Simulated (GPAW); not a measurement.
**ZnO (zincite): what the settings do to the optical spectrum**

Settings are changed, step by step, from a base run on ZnO (zincite).

Method: DFT, PBE, plane-wave PAW (GPAW data sets), scalar-relativistic, RPA, optical limit, in GPAW 26.7.0.

Most raw output is cut from this account.

## (1) Set-up

Symmetry: P6_3mc, No. 186, hexagonal system. The conventional cell has a = 3.249 Å, b = 3.249 Å, c = 5.206 Å, α = 90.00°, β = 90.00°, γ = 120.00°. Nearest to Zn lie 4 O at 1.97 to 1.98 Å. Nearest to O lie 4 Zn at 1.97 to 1.98 Å. Farther neighbours and most contacts between anions are not listed.

As a file:

```cif
data_structure
_symmetry_space_group_name_H-M 'P6_3mc'
_symmetry_Int_Tables_number 186
_cell_length_a 3.2493
_cell_length_b 3.2493
_cell_length_c 5.2057
_cell_angle_alpha 90.000
_cell_angle_beta 90.000
_cell_angle_gamma 120.000
_cell_volume 47.60
loop_
_atom_site_label
_atom_site_type_symbol
_atom_site_symmetry_multiplicity
_atom_site_Wyckoff_symbol
_atom_site_fract_x
_atom_site_fract_y
_atom_site_fract_z
_atom_site_occupancy
Zn1 Zn 2 b 0.66667 0.33333 0.00000 1
O1 O 2 b 0.33333 0.66667 0.87901 1
```

## (2) Ground state

First the ground state: is it a metal or has it a gap?

This step: DFT, PBE, plane-wave PAW (GPAW data sets), scalar-relativistic, ground state (GPAW 26.7.0).

File gs.py:

```python
from ase import Atoms
from ase.dft.bandgap import bandgap
from gpaw import GPAW, PW, FermiDirac

atoms = Atoms(['Zn', 'Zn', 'O', 'O'],
              cell=[[3.24930800, 0.00000000, 0.00000000],
                    [-1.62465400, 2.81398327, 0.00000000],
                    [0.00000000, 0.00000000, 5.20570900]],
              scaled_positions=[[0.66666667, 0.33333333, 0.00000000],
                                [0.33333333, 0.66666667, 0.50000000],
                                [0.33333333, 0.66666667, 0.87901000],
                                [0.66666667, 0.33333333, 0.37901000]],
              pbc=[True, True, True])
atoms.calc = GPAW(mode=PW(400), xc='PBE', kpts={'size': (8, 8, 5), 'gamma': True},
                  occupations=FermiDirac(0.05), maxiter=150, txt='gs.txt')
print('energy (eV)', atoms.get_potential_energy())
print('Fermi level (eV)', atoms.calc.get_fermi_level())
print('valence electrons', atoms.calc.get_number_of_electrons())
print('gap (eV)', bandgap(atoms.calc, output=None)[0])
print('direct gap (eV)', bandgap(atoms.calc, direct=True, output=None)[0])
atoms.calc.write('gs.gpw')
```

Run with:

```
OMP_NUM_THREADS=1 python gs.py
```

Wall time 30 s (1 thread of Arm Neoverse V2, shared host); peak memory 0.18 GiB.

Read-outs, printed or worked out from the files:

- energy: -14.72 eV
- Fermi energy: 4.339 eV
- gap on the k-mesh: 0.6380 eV
- direct gap on the mesh: 0.6380 eV
- electrons: 36

There is a gap, 0.64 eV on this mesh (points off the mesh can give less), so no carriers' term is needed.

## (3) Bands for the response

The response needs many more empty bands than the density does.

This step: DFT, PBE, plane-wave PAW (GPAW data sets), scalar-relativistic, bands at fixed density (GPAW 26.7.0).

File nscf.py:

```python
from ase.dft.bandgap import bandgap
from gpaw import GPAW, FermiDirac

calc = GPAW('gs.gpw').fixed_density(kpts={'size': (12, 12, 6), 'gamma': True}, nbands=44, convergence={'bands': 38},
                                    occupations=FermiDirac(0.001), txt='nscf.txt')
print('gap (eV)', bandgap(calc, output=None)[0])
print('direct gap (eV)', bandgap(calc, direct=True, output=None)[0])
calc.write('full.gpw', mode='all')
```

Run with:

```
OMP_NUM_THREADS=1 python nscf.py
```

Wall time 4 min (1 thread); peak memory 0.35 GiB.

## (4) Dielectric function, RPA

Transitions between filled and empty bands, summed over the zone, give the optical response, so mesh, band count and broadening shape it.

The induced potential is part of this response.

This step: DFT, PBE, plane-wave PAW (GPAW data sets), scalar-relativistic, RPA, optical limit (GPAW 26.7.0).

File df.py:

```python
from gpaw.response.df import DielectricFunction

df = DielectricFunction('full.gpw', frequencies={'type': 'nonlinear', 'domega0': 0.03, 'omega2': 8},
                        ecut=30,
                        eta=0.15,
                        nbands=38,
                        txt='df.txt')
for direction in ['x', 'z']:
    df.get_dielectric_function(xc='RPA', direction=direction, filename=f'df_{direction}.csv')
```

Run with:

```
OMP_NUM_THREADS=1 python df.py
```

It took 21 s on 1 thread; peak memory 0.25 GiB.

This step gave:

| Quantity | Value |
| --- | --- |
| electronic dielectric constant ε∞, mean over x, y and z (by symmetry where fewer were run) | 6.444 |

The Im ε has structure finer than the step of the table below, so its rows give means over 1 eV, whole bins alone (the curve runs from 0 to 25.0 eV). Peaks (eV: height): E ∥ x 0.7: 2.89, 1.3: 2.54, 1.8: 2.65, 3.5: 2.17, 4.6: 2.05, 7.0: 2.99, 10.5: 3.99; E ∥ z 0.7: 3.19, 1.3: 3.40, 6.0: 2.98, 6.9: 4.02, 8.3: 2.57, 10.8: 3.45, 12.0: 4.05.

Sum at mesh points, not converged in k; values under the direct gap are tails of Lorentzian lines. Im ε against photon energy; means over each step:

```tsv
photon energy (eV)	E ∥ x	E ∥ z
1	1.83	2.12
2	1.86	1.96
3	1.69	1.81
4	1.63	1.72
5	1.81	1.87
6	2.39	2.38
7	2.58	3.02
8	2.07	2.24
9	2.20	2.37
10	3.42	2.21
11	3.51	3.06
12	3.03	3.59
13	2.95	3.63
14	2.86	3.19
15	1.91	1.68
16	1.30	1.28
17	1.03	1.12
18	0.950	0.945
19	0.722	0.698
20	0.531	0.516
21	0.490	0.459
22	0.467	0.407
23	0.424	0.343
24	0.373	0.345
```

## (5) Local-field cutoff, 130 eV

Local fields come from the short-wavelength part of the response; the cutoff sets how many plane waves describe it.

File df.py:

```python
from gpaw.response.df import DielectricFunction

df = DielectricFunction('full.gpw', frequencies={'type': 'nonlinear', 'domega0': 0.03, 'omega2': 8},
                        ecut=130,
                        eta=0.15,
                        nbands=38,
                        txt='df.txt')
for direction in ['z']:
    df.get_dielectric_function(xc='RPA', direction=direction, filename=f'df_{direction}.csv')
```

Run with:

```
OMP_NUM_THREADS=1 python df.py
```

Run time: 29 s. Hardware: 1 thread; peak memory 0.7 GiB.

This step gave:

```
centre of weight of the main loss peak, E along z : 20.62 eV
electronic dielectric constant ε∞ along z         : 6.534
```

The Im ε has structure finer than the step of the table below, so its rows give means over 1 eV, whole bins alone (the curve runs from 0 to 25.0 eV). Peaks (eV: height): base run 0.7: 3.19, 1.3: 3.40, 6.0: 2.98, 6.9: 4.02, 8.3: 2.57, 10.8: 3.45, 12.0: 4.05; local-field cutoff, 130 eV 0.7: 3.13, 1.3: 3.28, 6.0: 2.89, 6.9: 4.01, 8.3: 2.65, 10.8: 3.40, 12.8: 3.97.

The runs together. Table of Im ε by photon energy; means over each step:

```tsv
photon energy (eV)	base run	local-field cutoff, 130 eV
1	2.12	2.06
2	1.96	1.87
3	1.81	1.72
4	1.72	1.62
5	1.87	1.79
6	2.38	2.29
7	3.02	3.05
8	2.24	2.30
9	2.37	2.42
10	2.21	2.22
11	3.06	3.03
12	3.59	3.54
13	3.63	3.63
14	3.19	3.18
15	1.68	1.67
16	1.28	1.27
17	1.12	1.13
18	0.945	0.949
19	0.698	0.709
20	0.516	0.519
21	0.459	0.459
22	0.407	0.408
23	0.343	0.344
24	0.345	0.347
```

ε∞ along z goes from 6.66 to 6.53, at about the same cost with the bands' step included (this step alone took 29 s, against 21 s). The two runs hold different numbers of directions, so their times don't compare closely.

## (6) Fewer bands

Transitions reach only as high as the empty bands summed, and the bands left out also lower the static response.

File df.py:

```python
from gpaw.response.df import DielectricFunction

df = DielectricFunction('full.gpw', frequencies={'type': 'nonlinear', 'domega0': 0.03, 'omega2': 8},
                        ecut=30,
                        eta=0.15,
                        nbands=24,
                        txt='df.txt')
for direction in ['x']:
    df.get_dielectric_function(xc='RPA', direction=direction, filename=f'df_{direction}.csv')
```

Run with:

```
OMP_NUM_THREADS=1 python df.py
```

It took 9.1 s on 1 thread; peak memory 0.25 GiB.

Numbers from this step:

* electronic dielectric constant ε∞ along x: 6.037

The runs together. The Im ε by photon energy; read off at these points:

```tsv
photon energy (eV)	base run	fewer bands
0.0	0	0
0.7	2.56	2.55
1.0	0.945	0.940
2.0	1.76	1.75
3.0	1.41	1.40
4.0	1.29	1.29
5.0	1.49	1.49
6.0	2.52	2.52
7.0	2.97	3.00
8.0	2.08	2.12
9.0	2.06	-
10.0	3.53	-
10.5	3.98	-
11.0	3.56	-
12.0	3.24	-
12.7	3.13	-
13.0	2.94	-
14.0	2.87	-
15.0	1.98	-
16.0	1.32	-
17.0	0.989	-
18.0	0.948	-
19.0	0.702	-
20.0	0.555	-
21.0	0.516	-
22.0	0.485	-
23.0	0.424	-
24.0	0.367	-
```

ε∞ along x goes from 6.33 to 6.04, at about the same cost with the bands' step included (this step alone took 9.1 s, against 21 s). The two runs hold different numbers of directions, so their times don't compare closely.

## (7) A changed input

In this try the input is made faulty on purpose, to show what that does.

df.py: that of step 6 with these lines changed.

```diff
@@ -5,3 +5,3 @@
                         eta=0.15,
-                        nbands=24,
+                        nbands=98,
                         txt='df.txt')
```

Run with:

```
OMP_NUM_THREADS=1 python df.py
```

It took 0.96 s on 1 thread; peak memory 0.14 GiB.

The run ended with an error.

The fault put into the input: more bands than the ground-state file holds.

The cure is to go back to the base run's input.

## (8) Scissors of 2 eV

A scissors shift moves all empty bands up rigidly, as a cheap stand-in for the quasiparticle correction.

df.py: that of step 7 with these lines changed.

```diff
@@ -5,3 +5,4 @@
                         eta=0.15,
-                        nbands=98,
+                        nbands=38,
+                        eshift=2,
                         txt='df.txt')
```

Run with:

```
OMP_NUM_THREADS=1 python df.py
```

The job ended after 19 s (1 thread; peak memory 0.25 GiB).

Numbers from this step:

* electronic dielectric constant ε∞ along x: 4.137
* main peak of Im epsilon, first axis: 12.54 eV

The Im ε has structure finer than the step of the table below, so its rows give means over 1 eV, whole bins alone (the curve runs from 0 to 25.0 eV). Peaks (eV: height): base run 0.7: 2.89, 1.3: 2.54, 1.8: 2.65, 3.5: 2.17, 4.6: 2.05, 7.0: 2.99, 10.5: 3.99; scissors of 2 eV 2.6: 2.91, 3.3: 2.57, 3.8: 2.67, 5.5: 2.18, 6.6: 2.05, 9.0: 3.00, 12.5: 3.99.

The runs together. The Im ε by photon energy; means over each step:

```tsv
photon energy (eV)	base run	scissors of 2 eV
1	1.83	0.0446
2	1.86	0.373
3	1.69	1.89
4	1.63	1.88
5	1.81	1.71
6	2.39	1.64
7	2.58	1.81
8	2.07	2.40
9	2.20	2.59
10	3.42	2.08
11	3.51	2.21
12	3.03	3.43
13	2.95	3.52
14	2.86	3.05
15	1.91	2.96
16	1.30	2.88
17	1.03	1.92
18	0.950	1.31
19	0.722	1.03
20	0.531	0.958
21	0.490	0.728
22	0.467	0.536
23	0.424	0.494
24	0.373	0.471
```

ε∞ along x goes from 6.33 to 4.14, at about the same cost with the bands' step included (this step alone took 19 s, against 21 s). The two runs hold different numbers of directions, so their times don't compare closely.

## (9) ALDA kernel

ALDA on top of RPA lets exchange and correlation respond too.

This step: DFT, PBE, plane-wave PAW (GPAW data sets), scalar-relativistic, linear-response TDDFT with the ALDA kernel, optical limit (GPAW 26.7.0).

File df.py:

```python
from gpaw.response.df import DielectricFunction

df = DielectricFunction('full.gpw', frequencies={'type': 'nonlinear', 'domega0': 0.03, 'omega2': 8},
                        ecut=30,
                        eta=0.15,
                        nbands=38,
                        txt='df.txt')
for direction in ['x']:
    df.get_dielectric_function(xc='ALDA', direction=direction, filename=f'df_{direction}.csv')
```

Run with:

```
OMP_NUM_THREADS=1 python df.py
```

Elapsed: 20 s, on 1 thread; peak memory 0.34 GiB.

This step gave:

* electronic dielectric constant ε∞ along x: 6.383

The Im ε has structure finer than the step of the table below, so its rows give means over 1 eV, whole bins alone (the curve runs from 0 to 25.0 eV). Peaks (eV: height): base run 0.7: 2.89, 1.3: 2.54, 1.8: 2.65, 3.5: 2.17, 4.6: 2.05, 7.0: 2.99, 10.5: 3.99; ALDA kernel 0.7: 2.88, 1.3: 2.52, 1.8: 2.63, 3.5: 2.15, 4.6: 2.03, 7.0: 3.06, 10.5: 4.24.

The runs together. The Im ε by photon energy; means over each step:

```tsv
photon energy (eV)	base run	ALDA kernel
1	1.83	1.82
2	1.86	1.84
3	1.69	1.68
4	1.63	1.62
5	1.81	1.80
6	2.39	2.40
7	2.58	2.64
8	2.07	2.16
9	2.20	2.36
10	3.42	3.66
11	3.51	3.71
12	3.03	3.22
13	2.95	3.15
14	2.86	2.96
15	1.91	1.87
16	1.30	1.27
17	1.03	1.01
18	0.950	0.930
19	0.722	0.695
20	0.531	0.519
21	0.490	0.482
22	0.467	0.462
23	0.424	0.421
24	0.373	0.373
```

ε∞ along x goes from 6.33 to 6.38, at about the same cost with the bands' step included (this step alone took 20 s, against 21 s). The two runs hold different numbers of directions, so their times don't compare closely.

## (10) Runs side by side

Missteps, static runs and runs along another axis are left out of this table.

Times include the step that made the bands; memory is that of the last step alone.

Times are for 1 thread of Arm Neoverse V2, shared host. Results by setting:

```tsv
no.	run	electronic dielectric constant ε∞ along x	time	memory (GiB)
1	dielectric function, RPA	6.335	4.4 min	0.25
2	fewer bands	6.037	4.2 min	0.25
3	scissors of 2 eV	4.137	4.4 min	0.25
4	ALDA kernel	6.383	4.4 min	0.34
```

## (11) Outcome

| Item | Value |
| --- | --- |
| electronic dielectric constant ε∞, mean over x, y and z (by symmetry where fewer were run) (RPA) | 6.44 |

ε∞, missteps apart, moves most in “scissors of 2 eV, E ∥ x” (-35 %), “fewer bands, E ∥ x” (-5 %) and “local-field cutoff, 130 eV, E ∥ z” (-2 %). It changes by under 1 % in “ALDA kernel, E ∥ x”. On the mesh the gap is 0.64 eV and the least direct gap 0.64 eV. Across the runs of step 10 the electronic dielectric constant ε∞ along x runs from 4.14 (scissors of 2 eV) to 6.38 (ALDA kernel). In the base spectrum excitons and phonon-assisted transitions are missing; PBE gaps are as a rule too small, which pulls the onset down and ε∞ up. In this version of GPAW the matrix elements of the optical limit are incomplete, which can lower ε − 1 by up to a tenth where first-row anions or d states rule, and shift it by more in d metals. In the base run the sum runs over mesh points 0.20 Å⁻¹ apart with no interpolation, so peaks are partly noise of the mesh; over so small a direct gap single mesh points weigh heavily, so ε∞, n and their changes from run to run can be far off. Besides steps told in other documents, this task had 1 run with a known fault of program or setting; those not told in a step above aren't shown.

[Machine, clock and banner lines and Python warnings are left out of the logs.]

[Logs are printed without paths, hosts, clocks, repeated set-up lines and the standing remarks that a program may print on its own settings, such as how far it seeks lower states.]

[Hosts, paths, dates, database ids (printed as entryN), source tags and the programs' standing remarks are cut or masked in the printed files.]
